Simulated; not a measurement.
Computed results, one entry a study.

**Al (Fm-3m, 1 atom in the cell): from the cell to its phonons**

It takes space group Fm-3m (No. 225, cubic). The conventional cell has a = 4.014 Å, b = 4.014 Å, c = 4.014 Å, α = 90.00°, β = 90.00°, γ = 90.00°. Nearest to Al lie 12 Al at 2.84 Å.

```yaml
method: DFT PBEsol, scalar-relativistic, plane waves, PAW
program: unnamed code
settings_of_one_run: cutoff 420 eV, 20×20×20 k-mesh, 4×4×4 q-mesh, Methfessel-Paxton occupations, smearing width 0.15 eV
cost: 4 runs, 46 s in all on 4 threads of Arm Neoverse V2, shared host (the runs of this entry)
notes: The program’s warnings: eigensolver not converged. With no gap, or one that is small against the smearing, the frequencies hang on the k mesh and the smearing, most of all near Kohn anomalies. A phonon run warned that its eigensolver left some bands unconverged in a pass. These are harmonic frequencies at zero temperature: anharmonic shifts, linewidths and thermal expansion are left out.
space_group_after_relaxation_within_0p01_a: Fm-3m
volume_per_atom: 16.2 Å³
electronic_character: no gap on this mesh
lowest_mode_on_the_q_mesh_acoustic_modes_at_gamma_apart: 113 cm⁻¹
highest_frequency_on_the_path_or_at_a_solved_wavevector: 331 cm⁻¹
zero_point_energy_per_atom: 39.7 meV
heat_capacity_at_300_k: 22.7 J/(mol atoms K)
vibrational_entropy_at_300_k: 26.7 J/(mol atoms K)
debye_temperature_second_moment: 414 K
imaginary_modes_on_the_4x4x4_q_mesh: none
```

The structure is a minimum as far as tested: no mode is imaginary at the 8 irreducible wavevectors of the 4×4×4 mesh, and the softest away from the acoustic zeros lies at 113 cm⁻¹. With no gap, or one that is small against the smearing, the frequencies hang on the k mesh and the smearing, most of all near Kohn anomalies.

[Logs are printed without paths, hosts, clocks, repeated set-up lines and the standing remarks that a program may print on its own settings, such as how far it seeks lower states.]

[Hosts, paths, dates, database ids (printed as entryN), source tags and the programs' standing remarks are cut or masked in the printed files.]
